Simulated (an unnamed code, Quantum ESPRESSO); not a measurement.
# HoTe (Fm-3m): faulty phonon inputs

Aim: a sound run on HoTe (Fm-3m), then inputs with one fault each.

Program: Quantum ESPRESSO 7.5. Level of theory: DFT PBEsol, scalar-relativistic, plane waves, PseudoDojo norm-conserving, 4f in core pseudopotentials. Results are calculated unless marked as measured.

### Step 1. Set-up

It takes space group Fm-3m (No. 225, cubic). The conventional cell has a = 6.029 Å, b = 6.029 Å, c = 6.029 Å, α = 90.00°, β = 90.00°, γ = 90.00°. Nearest to Ho lie 6 Te at 3.01 Å. Nearest to Te lie 6 Ho at 3.01 Å. Farther neighbours and most contacts between anions are not listed.

### Step 2. Ground state

Perturbation theory inherits every error of the wavefunctions, so the threshold is set near the limit of the arithmetic. Occupations are smeared.

Contents of scf.in:

```
&CONTROL
  calculation = 'scf'
  prefix      = 'x'
  outdir      = './tmp'
  pseudo_dir  = './pseudo'
  tprnfor     = .true.
  tstress     = .true.
/
&SYSTEM
  ibrav       = 2
  celldm(1)   = 11.39373773
  nat         = 2
  ntyp        = 2
  ecutwfc     = 68.0
  input_dft   = 'pbesol'
  occupations = 'smearing'
  smearing    = 'mv'
  degauss     = 0.02
/
&ELECTRONS
  conv_thr         = 1.0d-12
  mixing_beta      = 0.7
  electron_maxstep = 100
/
ATOMIC_SPECIES
 Ho    164.9303  Ho.upf
 Te    127.6000  Te.upf
ATOMIC_POSITIONS crystal
 Ho     0.000000000   0.000000000   0.000000000
 Te     0.500000000   0.500000000   0.500000000
K_POINTS automatic
 10 10 10 0 0 0
```

Launch:

```sh
$ OMP_NUM_THREADS=1 mpirun -n 4 pw.x -nk 4 -in scf.in > scf.out
```

Output:

```text
[banners, grids, parts of the stress and lines that vanish by symmetry left out]
Program PWSCF v.7.5
     IMPORTANT: XC functional enforced from input :
     Exchange-correlation= PBESOL
                           (   1   4  10   8   0   0   0)
[...]
kinetic-energy cutoff     =      68.0000  Ry
     charge density cutoff     =     272.0000  Ry
     scf convergence threshold =      1.0E-12
[...]
Exchange-correlation= PBESOL
                           (   1   4  10   8   0   0   0)
[...]
48 Sym. Ops., with inversion, found
[...]
number of k points=    47  Marzari-Vanderbilt smearing, width (Ry)=  0.0200
[...]
End of self-consistent calculation
[...]
the Fermi energy is    13.0231 ev
!    total energy              =    -297.65201094 Ry
[...]
convergence has been achieved in   9 iterations
[...]
atom    1 type  1   force =     0.00000000    0.00000000    0.00000000
     atom    2 type  2   force =     0.00000000    0.00000000    0.00000000
     Total force =     0.000000     Total SCF correction =     0.000000
[...]
total   stress  (Ry/bohr**3)                   (kbar)     P=       -1.72
[...]
XML data file, charge density, pseudopotentials, collected wavefunctions

   JOB DONE.
```

Run time: 14 s. Hardware: 4 MPI ranks of Intel Xeon Platinum 8488C (Sapphire Rapids), shared host.

Numbers from this step:

| Property | Result |
| --- | --- |
| volume per atom | 27.40 Å³ |
| pressure | -0.1720 GPa |
| gap on the k-mesh | 0 eV |

The cell stands at -0.17 GPa, close enough for phonons.

### Step 3. Linear response at Γ

At q = 0 one unit cell holds all displacements; symmetry groups them into irreducible representations that are solved one by one. With smeared occupations no response to a homogeneous field can be asked.

Contents of ph.in:

```
phonons
&INPUTPH
  prefix       = 'x'
  outdir       = './tmp'
  fildyn       = 'g.dyn'
  tr2_ph       = 1.0d-18
  alpha_mix(1) = 0.4
  nmix_ph      = 8
/
0.000000000 0.000000000 0.000000000
```

Launch:

```sh
$ OMP_NUM_THREADS=1 mpirun -n 4 ph.x -nk 4 -in ph.in > ph.out
```

Output:

```text
[banners, grids, parts of the stress and lines that vanish by symmetry left out]
[banner, memory and clock lines left out]
Program PHONON v.7.5

     ./tmp/x.save/

     IMPORTANT: XC functional enforced from input :
     Exchange-correlation= PBESOL
                           (   1   4  10   8   0   0   0)
     Any further DFT definition will be discarded
     Please, verify this is what you really want

     G-vector sticks info

     Reading collected, re-writing distributed wavefunctions in ./tmp/

     Number and degeneracy of irreps per q-point
       N         xq(1)         xq(2)         xq(3)   N irreps
       1   0.000000000   0.000000000   0.000000000       2
        3   3

     Calculation of q =    0.0000000   0.0000000   0.0000000

Possibly too few bands at point    1   0.00000   0.00000   0.00000

     phonons

     bravais-lattice index     =            2
     lattice parameter (alat)  =      11.3937  a.u.
     unit-cell volume          =     369.7760 (a.u.)^3
     number of atoms/cell      =            2
     number of atomic types    =            2
     kinetic-energy cut-off    =      68.0000  Ry
     charge density cut-off    =     272.0000  Ry
     convergence threshold     =      1.0E-18
     beta                      =       0.4000
     number of iterations used =            8
     Exchange-correlation= PBESOL
                           (   1   4  10   8   0   0   0)

     celldm(1)=   11.39374  celldm(2)=    0.00000  celldm(3)=    0.00000
     celldm(4)=    0.00000  celldm(5)=    0.00000  celldm(6)=    0.00000

     crystal axes: (cart. coord. in units of alat)
               a(1) = ( -0.5000  0.0000  0.5000 )
               a(2) = (  0.0000  0.5000  0.5000 )
               a(3) = ( -0.5000  0.5000  0.0000 )

     reciprocal axes: (cart. coord. in units 2 pi/alat)
               b(1) = ( -1.0000 -1.0000  1.0000 )
               b(2) = (  1.0000  1.0000  1.0000 )
               b(3) = ( -1.0000  1.0000 -1.0000 )

     Atoms inside the unit cell:

     Cartesian axes

     site n.  atom      mass           positions (alat units)
        1  Ho    164.9303   tau(    1) = (    0.00000    0.00000    0.00000  )
        2  Te    127.6000   tau(    2) = (   -0.50000    0.50000    0.50000  )

     Computing dynamical matrix for
                    q = (   0.0000000   0.0000000   0.0000000 )

     49 Sym.Ops. (with q -> -q+G )

     G cutoff =  894.4202  (  27941 G-vectors)     FFT grid: ( 45, 45, 45)

     number of k points=    47  Marzari-Vanderbilt smearing, width (Ry)=  0.0200
                       cart. coord. in units 2pi/alat
        k(    1) = (   0.0000000   0.0000000   0.0000000), wk =   0.0020000
        k(    2) = (  -0.1000000   0.1000000  -0.1000000), wk =   0.0160000
        k(    3) = (  -0.2000000   0.2000000  -0.2000000), wk =   0.0160000
        [... further k-points left out ...]

     PseudoPot. # 1 for Ho read from file:
     ./pseudo/Ho.upf
     Pseudo is Norm-conserving + core correction, Zval = 11.0
     Using radial grid of 1866 points,  7 beta functions with:
                l(1) =   0
                l(2) =   0
                l(3) =   1
                l(4) =   1
                l(5) =   2
                l(6) =   2
                l(7) =   3

     PseudoPot. # 2 for Te read from file:
     ./pseudo/Te.upf
     Pseudo is Norm-conserving + core correction, Zval = 16.0
     Using radial grid of 1294 points,  6 beta functions with:
                l(1) =   0
                l(2) =   0
                l(3) =   1
                l(4) =   1
                l(5) =   2
                l(6) =   2

     Mode symmetry, O_h (m-3m)  point group:

     Atomic displacements:
     There are    2 irreducible representations

     Representation     1      3 modes -  To be done

     Representation     2      3 modes -  To be done

     Alpha used in Ewald sum =   2.6000

     Representation #   1 modes #   1   2   3

     Self-consistent Calculation
      thresh= 1.000E-02 alpha_mix =  0.400 |ddv_scf|^2 =  3.037E-06
      thresh= 1.743E-04 alpha_mix =  0.400 |ddv_scf|^2 =  5.482E-08
      thresh= 2.341E-05 alpha_mix =  0.400 |ddv_scf|^2 =  2.171E-09
      thresh= 4.659E-06 alpha_mix =  0.400 |ddv_scf|^2 =  2.057E-10
      thresh= 1.434E-06 alpha_mix =  0.400 |ddv_scf|^2 =  1.545E-12
      thresh= 1.243E-07 alpha_mix =  0.400 |ddv_scf|^2 =  2.290E-13
      thresh= 4.786E-08 alpha_mix =  0.400 |ddv_scf|^2 =  1.102E-14
      thresh= 1.050E-08 alpha_mix =  0.400 |ddv_scf|^2 =  7.759E-17
      thresh= 8.809E-10 alpha_mix =  0.400 |ddv_scf|^2 =  5.838E-18
      thresh= 2.416E-10 alpha_mix =  0.400 |ddv_scf|^2 =  2.377E-19

     End of self-consistent calculation

     Convergence has been achieved

     Representation #   2 modes #   4   5   6

     Self-consistent Calculation
      thresh= 1.000E-02 alpha_mix =  0.400 |ddv_scf|^2 =  5.570E-07
      thresh= 7.463E-05 alpha_mix =  0.400 |ddv_scf|^2 =  3.035E-08
      thresh= 1.742E-05 alpha_mix =  0.400 |ddv_scf|^2 =  7.758E-10
      thresh= 2.785E-06 alpha_mix =  0.400 |ddv_scf|^2 =  6.031E-11
      thresh= 7.766E-07 alpha_mix =  0.400 |ddv_scf|^2 =  9.564E-13
      thresh= 9.779E-08 alpha_mix =  0.400 |ddv_scf|^2 =  4.479E-14
      thresh= 2.116E-08 alpha_mix =  0.400 |ddv_scf|^2 =  1.988E-15
      thresh= 4.459E-09 alpha_mix =  0.400 |ddv_scf|^2 =  1.496E-17
      thresh= 3.867E-10 alpha_mix =  0.400 |ddv_scf|^2 =  1.191E-18
      thresh= 1.091E-10 alpha_mix =  0.400 |ddv_scf|^2 =  7.091E-20

     End of self-consistent calculation

     Convergence has been achieved

     Number of q in the star =    1
     List of q in the star:
          1   0.000000000   0.000000000   0.000000000

     Diagonalizing the dynamical matrix

     q = (    0.000000000   0.000000000   0.000000000 )

 **************************************************************************
     freq (    1) =      -0.080641 [THz] =      -2.689906 [cm-1]
     freq (    2) =      -0.080641 [THz] =      -2.689906 [cm-1]
     freq (    3) =      -0.080641 [THz] =      -2.689906 [cm-1]
     freq (    4) =       4.648814 [THz] =     155.067756 [cm-1]
     freq (    5) =       4.648814 [THz] =     155.067756 [cm-1]
     freq (    6) =       4.648814 [THz] =     155.067756 [cm-1]
 **************************************************************************

     Mode symmetry, O_h (m-3m)  point group:

     freq (   1-   3) =         -2.7  [cm-1]   --> T_1u G_15  G_4- I
     freq (   4-   6) =        155.1  [cm-1]   --> T_1u G_15  G_4- I
```

It took 3.8 min on 4 MPI ranks; 15 min of CPU time.

Numbers from this step:

```
largest acoustic frequency at the zone centre before the sum rule : -2.69 cm⁻¹
highest optical zone-centre mode (no LO-TO term)                  : 155.1 cm⁻¹
lowest optical zone-centre mode                                   : 155.1 cm⁻¹
```

The acoustic modes at Γ come out as far as 2.7 cm⁻¹ from zero, where they should vanish, a small numerical error.

### Step 4. Ground state: the stress asked of a hybrid functional under k-point pools

A fault is put into the input on purpose.

scf.in: that of step 2 with these lines changed.

```diff
@@ -14,3 +14,3 @@
   ecutwfc     = 68.0
-  input_dft   = 'pbesol'
+  input_dft   = 'pbe0'
   occupations = 'smearing'
@@ -20,5 +20,5 @@
 &ELECTRONS
-  conv_thr         = 1.0d-12
+  conv_thr         = 1.0d-10
   mixing_beta      = 0.7
-  electron_maxstep = 100
+  electron_maxstep = 60
 /
@@ -31,2 +31,2 @@
 K_POINTS automatic
- 10 10 10 0 0 0
+ 2 2 2 0 0 0
```

Launch:

```sh
$ OMP_NUM_THREADS=1 mpirun -n 4 pw.x -nk 2 -in scf.in > scf.out
```

Output:

```text
[banner, memory and clock lines left out]
Program PWSCF v.7.5

     IMPORTANT: XC functional enforced from input :
     Exchange-correlation= PBE0
                           (   6   4   8   4   0   0   0)
     EXX-fraction              =        0.25
     Any further DFT definition will be discarded
     Please, verify this is what you really want

     Message from routine setup :
     BEWARE: nonlinear core correction is not consistent with hybrid XC

 %%%%%%%%%%%%%%%%%%%%%%%%%%%%%%%%%%%%%%%%%%%%%%%%%%%%%%%%%%%%%%%%%%%%%%%%%%%%%%
     Error in routine setup (1):
     stress for hybrid functionals not available with pools
 %%%%%%%%%%%%%%%%%%%%%%%%%%%%%%%%%%%%%%%%%%%%%%%%%%%%%%%%%%%%%%%%%%%%%%%%%%%%%%

     stopping ...
[abort message of the MPI launcher left out]
[abort message of the MPI launcher left out]
```

Wall time 0.8 s (4 MPI ranks).

The program refused the input: “Error in routine setup (1): stress for hybrid functionals not available with pools”.

The fault: the stress asked of a hybrid functional under k-point pools.

Without stress or pools pw.x would run, but ph.x has no response for exact exchange either; displaced cells are the way.

### Step 5. Linear response at Γ: no slash after the namelist

A fault is put into the input on purpose.

It starts from a fresh copy of the ground state of step 2.

Contents of ph.in:

```
phonons
&INPUTPH
  prefix       = 'x'
  outdir       = './tmp'
  fildyn       = 'b.dyn'
  tr2_ph       = 1.0d-18
  alpha_mix(1) = 0.4
  nmix_ph      = 8

0.000000000 0.000000000 0.000000000
```

Launch:

```sh
$ OMP_NUM_THREADS=1 mpirun -n 4 ph.x -nk 4 -in ph.in > ph.out
```

Output:

```text
[banner, memory and clock lines left out]
Program PHONON v.7.5

 %%%%%%%%%%%%%%%%%%%%%%%%%%%%%%%%%%%%%%%%%%%%%%%%%%%%%%%%%%%%%%%%%%%%%%%%%%%%%%
     Error in routine  read_namelists (1):
      bad line in namelist &inputph: "0.000000000 0.000000000 0.000000000" (error could be in the previous line)
 %%%%%%%%%%%%%%%%%%%%%%%%%%%%%%%%%%%%%%%%%%%%%%%%%%%%%%%%%%%%%%%%%%%%%%%%%%%%%%

     stopping ...
[abort message of the MPI launcher left out]
[abort message of the MPI launcher left out]
```

Run time: 0.68 s. Hardware: 4 MPI ranks.

The program refused the input: “Error in routine read_namelists (1): bad line in namelist &inputph: "0.000000000 0.000000000 0.000000000" (error could be in the previous line)”.

The fault: no slash after the namelist.

A Fortran namelist ends with a slash.

### Step 6. Results

| Item | Value |
| --- | --- |
| The stress asked of a hybrid functional under k-point pools (pw.x) | refused: Error in routine setup (1): stress for hybrid functionals not available with pools |
| No slash after the namelist (ph.x) | refused: Error in routine read_namelists (1): bad line in namelist &inputph: "0.000000000 0.000000000 0.000000000" (error could be in the previous line) |

In words: An error message ends the chain for the stress asked of a hybrid functional under k-point pools and no slash after the namelist.

[Host names and launcher messages were left out of these logs when they were recorded.]

[Logs are printed without paths, hosts, clocks, repeated set-up lines and the standing remarks that a program may print on its own settings, such as how far it seeks lower states.]

[Hosts, paths, dates, database ids (printed as entryN), source tags and the programs' standing remarks are cut or masked in the printed files.]
